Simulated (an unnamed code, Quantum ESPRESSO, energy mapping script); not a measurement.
**MnPd: exchange couplings from total energies**

Wanted: the magnetic order of MnPd, its couplings and an estimate of its ordering temperature, by LDA, QE, GBRV.

Calculated with Quantum ESPRESSO 7.5; LDA; plane waves, collinear spin, no spin–orbit coupling.

**Measured values to reproduce.**

For MnPd, L1_0 (CuAu-I type) (bulk crystal), “Crystal and magnetic structure of antiferromagnetic Mn2PtPd” (2020, arxiv:2003.11569) quotes earlier work: ordering temperature (Neel temperature) 780 K [literature value quoted for comparison; sample details not given].

Report form: the programs' logs are mostly left out.

**1. Set-up**

Symmetry: P4/mmm, No. 123, tetragonal system. The conventional cell has a = 2.877 Å, b = 2.877 Å, c = 3.585 Å, α = 90.00°, β = 90.00°, γ = 90.00°. Mn has 8 Pd at 2.71 Å and 4 Mn at 2.88 Å nearest. Nearest to Pd lie 8 Mn at 2.71 Å and 4 Pd at 2.88 Å. Farther neighbours are not listed.

A plain semilocal functional is the cheapest rung. It tends to spread open shells too far. These runs use Quantum ESPRESSO.

**2. Run 1 (parallel; cell A, 4 atoms)**

The parallel order is the zero of energy for this cell and mesh.

The potential files are GBRV's for LDA; pw.x takes the functional from them.

pw.in

```
&control
  calculation = 'scf'
  prefix = 'pw'
  outdir = './tmp/'
  pseudo_dir = './pseudo/'
  verbosity = 'low'
/
&system
  ibrav = 0
  nat = 4
  ntyp = 2
  ecutwfc = 45
  ecutrho = 360
  nbnd = 52
  occupations = 'smearing'
  smearing = 'fd'
  degauss = 0.00734986
  nspin = 2
  starting_magnetization(1) = 0.2333
/
&electrons
  conv_thr = 1.0e-08
  electron_maxstep = 120
  mixing_beta = 0.3
  mixing_mode = 'plain'
/
ATOMIC_SPECIES
  Mn 54.9380 Mn.upf
  Pd 106.4200 Pd.upf
CELL_PARAMETERS angstrom
  2.87700000 2.87700000 0.00000000
  2.87700000 -2.87700000 0.00000000
  -2.87700000 0.00000000 -3.58500000
ATOMIC_POSITIONS crystal
  Mn 0.00000000 0.00000000 0.00000000
  Mn 0.50000000 0.50000000 0.00000000
  Pd 0.25000000 0.75000000 0.50000000
  Pd 0.75000000 0.25000000 0.50000000
K_POINTS automatic
  10 10 10 0 0 0
```

Launch:

```
> OMP_NUM_THREADS=1 mpirun -n 8 pw.x -nk 8 -in pw.in > pw.out
```

Wall time 55 s (8 MPI ranks of Arm Neoverse V2, shared host); peak memory 1.1 GiB.

Spin moment in the sphere by atom:

| atom | spin moment in the sphere (μB) |
| --- | --- |
| Mn1 | 3.79 |
| Mn2 | 3.79 |
| Pd3 | 0.36 |
| Pd4 | 0.36 |

The run ends ferromagnetic.

**3. Compensated +− start in cell A (4 atoms)**

This order reverses 4 of the 4 neighbours at 2.88 Å, 2 of the 2 neighbours at 3.58 Å and 0 of the 4 neighbours at 4.07 Å, counted for an average magnetic atom.

Edit pw.in of step 2 so:

```diff
@@ -10,6 +10,6 @@
   nat = 4
-  ntyp = 2
+  ntyp = 3
   ecutwfc = 45
   ecutrho = 360
-  nbnd = 52
+  nbnd = 49
   occupations = 'smearing'
@@ -19,2 +19,3 @@
   starting_magnetization(1) = 0.2333
+  starting_magnetization(2) = -0.2333
 /
@@ -27,3 +28,4 @@
 ATOMIC_SPECIES
-  Mn 54.9380 Mn.upf
+  Mn1 54.9380 Mn.upf
+  Mn2 54.9380 Mn.upf
   Pd 106.4200 Pd.upf
@@ -34,4 +36,4 @@
 ATOMIC_POSITIONS crystal
-  Mn 0.00000000 0.00000000 0.00000000
-  Mn 0.50000000 0.50000000 0.00000000
+  Mn1 0.00000000 0.00000000 0.00000000
+  Mn2 0.50000000 0.50000000 0.00000000
   Pd 0.25000000 0.75000000 0.50000000
```

The job ended after 53 s (8 MPI ranks; peak memory 1.1 GiB; 7.1 min of CPU time).

Spin moment in the sphere by atom:

| atom | spin moment in the sphere (μB) |
| --- | --- |
| Mn1 | 3.70 |
| Mn2 | -3.70 |
| Pd3 | 0.00 |
| Pd4 | 0.00 |

The run ends antiferromagnetic, 186.69 meV a magnetic atom below the parallel order of its cell (energies taken at zero occupation width, not the printed F).

**4. Order 3: parallel, cell B of 4 atoms**

A new cell needs its own zero of energy.

This run holds the same structure in another cell (a 4.069 → 2.877 Å, b 4.069 → 2.877 Å, c 4.597 → 7.170 Å, α 116.3 → 90.0°, β 116.3 → 90.0°).

pw.in

```
&control
  calculation = 'scf'
  prefix = 'pw'
  outdir = './tmp/'
  pseudo_dir = './pseudo/'
  verbosity = 'low'
/
&system
  ibrav = 0
  nat = 4
  ntyp = 2
  ecutwfc = 45
  ecutrho = 360
  nbnd = 52
  occupations = 'smearing'
  smearing = 'fd'
  degauss = 0.00734986
  nspin = 2
  starting_magnetization(1) = 0.2333
/
&electrons
  conv_thr = 1.0e-08
  electron_maxstep = 120
  mixing_beta = 0.3
  mixing_mode = 'plain'
/
ATOMIC_SPECIES
  Mn 54.9380 Mn.upf
  Pd 106.4200 Pd.upf
CELL_PARAMETERS angstrom
  2.87700000 0.00000000 0.00000000
  0.00000000 2.87700000 0.00000000
  0.00000000 0.00000000 7.17000000
ATOMIC_POSITIONS crystal
  Mn 0.00000000 0.00000000 0.00000000
  Mn 0.00000000 0.00000000 0.50000000
  Pd 0.50000000 0.50000000 0.25000000
  Pd 0.50000000 0.50000000 0.75000000
K_POINTS automatic
  13 13 5 0 0 0
```

Run time: 36 s. Hardware: 8 MPI ranks; peak memory 1 GiB.

The run ends ferromagnetic. For each magnetic atom its energy differs from the parallel run of the first cell by 0.48 meV, an error that one common reference would have brought in.

**5. Compensated +− start in cell B (4 atoms)**

This order reverses 0 of the 4 neighbours at 2.88 Å, 2 of the 2 neighbours at 3.58 Å and 0 of the 4 neighbours at 4.07 Å, counted for an average magnetic atom.

Edit pw.in of step 4 so:

```diff
@@ -10,6 +10,6 @@
   nat = 4
-  ntyp = 2
+  ntyp = 3
   ecutwfc = 45
   ecutrho = 360
-  nbnd = 52
+  nbnd = 49
   occupations = 'smearing'
@@ -19,2 +19,3 @@
   starting_magnetization(1) = 0.2333
+  starting_magnetization(2) = -0.2333
 /
@@ -27,3 +28,4 @@
 ATOMIC_SPECIES
-  Mn 54.9380 Mn.upf
+  Mn1 54.9380 Mn.upf
+  Mn2 54.9380 Mn.upf
   Pd 106.4200 Pd.upf
@@ -34,4 +36,4 @@
 ATOMIC_POSITIONS crystal
-  Mn 0.00000000 0.00000000 0.00000000
-  Mn 0.00000000 0.00000000 0.50000000
+  Mn1 0.00000000 0.00000000 0.00000000
+  Mn2 0.00000000 0.00000000 0.50000000
   Pd 0.50000000 0.50000000 0.25000000
```

The job ended after 38 s (8 MPI ranks; peak memory 0.98 GiB; 5 min of CPU time).

The run ends antiferromagnetic, 21.26 meV a magnetic atom above the parallel order of its cell (energies taken at zero occupation width, not the printed F).

**6. Run 5 (parallel; cell C, 4 atoms)**

The parallel order again, as the reference for this cell.

This run holds the same structure in another cell (b 2.877 → 3.585 Å, c 7.170 → 5.754 Å).

pw.in

```
&control
  calculation = 'scf'
  prefix = 'pw'
  outdir = './tmp/'
  pseudo_dir = './pseudo/'
  verbosity = 'low'
/
&system
  ibrav = 0
  nat = 4
  ntyp = 2
  ecutwfc = 45
  ecutrho = 360
  nbnd = 52
  occupations = 'smearing'
  smearing = 'fd'
  degauss = 0.00734986
  nspin = 2
  starting_magnetization(1) = 0.2333
/
&electrons
  conv_thr = 1.0e-08
  electron_maxstep = 120
  mixing_beta = 0.3
  mixing_mode = 'plain'
/
ATOMIC_SPECIES
  Mn 54.9380 Mn.upf
  Pd 106.4200 Pd.upf
CELL_PARAMETERS angstrom
  -2.87700000 0.00000000 0.00000000
  0.00000000 0.00000000 -3.58500000
  0.00000000 -5.75400000 0.00000000
ATOMIC_POSITIONS crystal
  Mn 0.00000000 0.00000000 0.50000000
  Mn 0.00000000 0.00000000 0.00000000
  Pd 0.50000000 0.50000000 0.25000000
  Pd 0.50000000 0.50000000 0.75000000
K_POINTS automatic
  13 10 7 0 0 0
```

The job ended after 71 s (8 MPI ranks; peak memory 1.2 GiB).

The run ends ferromagnetic. For each magnetic atom its energy differs from the parallel run of the first cell by -0.24 meV, an error that one common reference would have brought in.

**7. Order 6: compensated +−, cell C of 4 atoms**

This order reverses 2 of the 4 neighbours at 2.88 Å, 0 of the 2 neighbours at 3.58 Å and 4 of the 4 neighbours at 4.07 Å, counted for an average magnetic atom.

Edit pw.in of step 6 so:

```diff
@@ -10,6 +10,6 @@
   nat = 4
-  ntyp = 2
+  ntyp = 3
   ecutwfc = 45
   ecutrho = 360
-  nbnd = 52
+  nbnd = 49
   occupations = 'smearing'
@@ -19,2 +19,3 @@
   starting_magnetization(1) = 0.2333
+  starting_magnetization(2) = -0.2333
 /
@@ -27,3 +28,4 @@
 ATOMIC_SPECIES
-  Mn 54.9380 Mn.upf
+  Mn1 54.9380 Mn.upf
+  Mn2 54.9380 Mn.upf
   Pd 106.4200 Pd.upf
@@ -34,4 +36,4 @@
 ATOMIC_POSITIONS crystal
-  Mn 0.00000000 0.00000000 0.50000000
-  Mn 0.00000000 0.00000000 0.00000000
+  Mn1 0.00000000 0.00000000 0.50000000
+  Mn2 0.00000000 0.00000000 0.00000000
   Pd 0.50000000 0.50000000 0.25000000
```

It took 67 s on 8 MPI ranks; peak memory 1.2 GiB; 8.9 min of CPU time.

The run ends antiferromagnetic, 133.65 meV a magnetic atom below the parallel order of its cell (energies taken at zero occupation width, not the printed F).

**8. Run 7 (parallel; cell D, 4 atoms)**

This run holds the same structure in another cell (a 2.877 → 3.585 Å, b 3.585 → 4.069 Å, c 5.754 → 4.069 Å).

pw.in

```
&control
  calculation = 'scf'
  prefix = 'pw'
  outdir = './tmp/'
  pseudo_dir = './pseudo/'
  verbosity = 'low'
/
&system
  ibrav = 0
  nat = 4
  ntyp = 2
  ecutwfc = 45
  ecutrho = 360
  nbnd = 52
  occupations = 'smearing'
  smearing = 'fd'
  degauss = 0.00734986
  nspin = 2
  starting_magnetization(1) = 0.2333
/
&electrons
  conv_thr = 1.0e-08
  electron_maxstep = 120
  mixing_beta = 0.3
  mixing_mode = 'plain'
/
ATOMIC_SPECIES
  Mn 54.9380 Mn.upf
  Pd 106.4200 Pd.upf
CELL_PARAMETERS angstrom
  0.00000000 0.00000000 -3.58500000
  2.87700000 2.87700000 0.00000000
  2.87700000 -2.87700000 0.00000000
ATOMIC_POSITIONS crystal
  Mn 0.00000000 0.00000000 0.00000000
  Mn 0.00000000 0.50000000 0.50000000
  Pd 0.50000000 0.50000000 0.00000000
  Pd 0.50000000 0.00000000 0.50000000
K_POINTS automatic
  10 9 9 0 0 0
```

The job ended after 42 s (8 MPI ranks; peak memory 1 GiB).

The run ends ferromagnetic. For each magnetic atom its energy differs from the parallel run of the first cell by 0.55 meV, an error that one common reference would have brought in.

**9. Order 8: compensated +−, cell D of 4 atoms**

This order reverses 4 of the 4 neighbours at 2.88 Å, 0 of the 2 neighbours at 3.58 Å and 0 of the 4 neighbours at 4.07 Å, counted for an average magnetic atom.

Edit pw.in of step 8 so:

```diff
@@ -10,6 +10,6 @@
   nat = 4
-  ntyp = 2
+  ntyp = 3
   ecutwfc = 45
   ecutrho = 360
-  nbnd = 52
+  nbnd = 49
   occupations = 'smearing'
@@ -19,2 +19,3 @@
   starting_magnetization(1) = 0.2333
+  starting_magnetization(2) = -0.2333
 /
@@ -27,3 +28,4 @@
 ATOMIC_SPECIES
-  Mn 54.9380 Mn.upf
+  Mn1 54.9380 Mn.upf
+  Mn2 54.9380 Mn.upf
   Pd 106.4200 Pd.upf
@@ -34,4 +36,4 @@
 ATOMIC_POSITIONS crystal
-  Mn 0.00000000 0.00000000 0.00000000
-  Mn 0.00000000 0.50000000 0.50000000
+  Mn1 0.00000000 0.00000000 0.00000000
+  Mn2 0.00000000 0.50000000 0.50000000
   Pd 0.50000000 0.50000000 0.00000000
```

The job ended after 39 s (8 MPI ranks; peak memory 1 GiB).

The run ends antiferromagnetic, 288.93 meV a magnetic atom below the parallel order of its cell (energies taken at zero occupation width, not the printed F).

**10. From energies to couplings**

Each energy difference is a sum of couplings weighted by the pairs that the order reverses. A few near shells are fitted to the differences by least squares. Energies are those extrapolated to zero occupation width, not the free energies F.

The orders side by side; each is measured from the parallel order in the same cell and on the same mesh:

| order | atoms | energy (meV a magnetic atom) | moments (μB) | moments kept as typed | opposed neighbours at 2.88, 3.58, 4.07 Å |
| --- | --- | --- | --- | --- | --- |
| parallel in cell A | 4 | 0.00 | 3.79 | yes | 0, 0, 0 |
| compensated +− in cell A | 4 | -186.69 | 3.70 | yes | 4, 2, 0 |
| parallel in cell B | 4 | 0.00 | 3.78 | yes | 0, 0, 0 |
| compensated +− in cell B | 4 | 21.26 | 3.77 | yes | 0, 2, 0 |
| parallel in cell C | 4 | 0.00 | 3.78 | yes | 0, 0, 0 |
| compensated +− in cell C | 4 | -133.65 | 3.73 | yes | 2, 0, 4 |
| parallel in cell D | 4 | 0.00 | 3.78 | yes | 0, 0, 0 |
| compensated +− in cell D | 4 | -288.93 | 3.72 | yes | 4, 0, 0 |

Fitted to E = −Σ J e·e over ordered pairs of unit vectors (J > 0 favours parallel moments):

| pair | distance (Å) | neighbours | J (meV) |
| --- | --- | --- | --- |
| Mn–Mn | 2.88 | 4 | -32.7 |
| Mn–Mn | 3.58 | 2 | 12.1 |
| Mn–Mn | 4.07 | 4 | -0.335 |

These orders cannot tell some unfitted shells from fitted ones: the value at 2.88 Å holds J(2.88) + 2 J(6.43), the value at 3.58 Å holds J(3.58) + 4 J(5.42) + 4 J(6.78) and the value at 4.07 Å holds J(4.07) + 2 J(5.42); other unfitted shells add to the values wholly or in part.

Adding the shell at 4.60 Å gives -31, 15, 1.4 and -2.5 meV and a mean-field temperature of 1398 K, an exact solve that tests nothing.

In mean field these couplings order at 1189 K, at q = (0.50, 0.50, 0.00) in fractions of the conventional cell's reciprocal vectors, and give a Curie–Weiss temperature of -837 K.

**11. Monte Carlo**

Mean field ignores fluctuations and overstates the ordering temperature, so the model is also sampled. The heat capacity peaks where order sets in.

Classical unit spins with these couplings on 8×8×8 copies of a cell that holds the lowest order (1024 spins), heat-bath sweeps, cooled from random directions, 1177 sweeps to settle and 3532 measured at each temperature, averaged over 8 runs.

| T (K) | order along the lowest pattern | net moment | heat capacity (k_B a spin) |
| --- | --- | --- | --- |
| 143 | 0.94 | 0.01 | 1.01 |
| 244 | 0.89 | 0.01 | 1.09 |
| 396 | 0.81 | 0.01 | 1.21 |
| 498 | 0.75 | 0.01 | 1.32 |
| 599 | 0.67 | 0.01 | 1.46 |
| 751 | 0.49 | 0.02 | 2.05 |
| 802 | 0.38 | 0.02 | 2.26 |
| 852 | 0.24 | 0.02 | 1.69 |
| 954 | 0.11 | 0.02 | 0.77 |
| 1055 | 0.08 | 0.02 | 0.54 |
| 1207 | 0.06 | 0.02 | 0.37 |
| 1308 | 0.06 | 0.02 | 0.29 |

The smoothed heat capacity peaks at 778 K.

**12. Against another level**

The first set of orders, under PBE, QE, GBRV, took 55 min of CPU time summed over its finished orders (seed run apart), these 53 min.

| quantity | this set | first set |
| --- | --- | --- |
| J at 2.88 Å, meV | -32.7 | -31.1 |
| J at 3.58 Å, meV | 12.1 | 11.9 |
| J at 4.07 Å, meV | -0.335 | -0.229 |
| ordering temperature, mean field, K | 1189 | 1140 |
| heat-capacity peak, Monte Carlo, K | 778 | 750 |

The coupling that led in the first set goes from -31.1 to -32.7 meV.

**13. Summary of results**

```yaml
lowest_order_tried: compensated +− in cell D
largest_fitted_value_a_combination_of_shells_mn_mn_at_2p88_a: -32.7 meV
ordering_temperature_mean_field: 1189 K
heat_capacity_peak_monte_carlo: 778 K
```

In words: Of the orders tried, MnPd prefers the order “compensated +− in cell D” under LDA, QE, GBRV, with 4 of 4 neighbours at 2.88 Å, 0 of 2 neighbours at 3.58 Å and 0 of 4 neighbours at 4.07 Å opposed. The coupling at 2.88 Å is 1.1 times that of the first set, at 0.97 times the CPU time. The largest fitted value is -33 meV, at 2.88 Å. It is a combination of shells that these orders cannot split, so neither its size nor its sign can be laid on that pair alone. The orders also reverse pairs at 4.60 and 5.42 Å, which are not fitted, so the fitted values hold their part too. No fitted order reverses the pairs at 5.75 Å, so their coupling is unknown and is set to zero in the model. With 4 differences for 3 couplings the fit misses by 27 meV at most, which is not small: farther shells, terms beyond the Heisenberg form or the mesh can cause that. In the fitted orders moments change by up to 2.3 % against the parallel run of the same cell, so their size stays put. Every order is gapless on its mesh at this level. In a metal exchange reaches farther, and a short model of fixed moments is less apt. One more shell, at 4.60 Å, moves the mean-field temperature from 1189 to 1398 K, so the temperatures, and any agreement with experiment, hang on where the fit is cut. Monte Carlo puts the peak at 0.65 of the mean-field temperature, since mean field leaves out fluctuations. In tests on simple cubic and body-centred models such peaks lay 5 to 6 % under the bulk value.

Calculation against experiment:

| quantity | measured | LDA, QE, GBRV, Monte Carlo |
| --- | --- | --- |
| ordering temperature (spin model) (K) | 780 | 778 (-0.2 %) |

Measured values from arxiv:2003.11569 (2020).

How well it matches: The ordering temperature is off by -0.2 %: good agreement. No cell relaxation is part of this session.

[Logs and program files are shortened in this print: banners, set-up blocks, solver, clock and traceback lines can be left out without a mark of their own.]

[Logs are printed without paths, hosts, clocks, repeated set-up lines and the standing remarks that a program may print on its own settings, such as how far it seeks lower states.]

[Hosts, paths, dates, database ids (printed as entryN), source tags and the programs' standing remarks are cut or masked in the printed files.]

[Where a cell is said to come from a database of computed structures, the database is the Materials Project.]
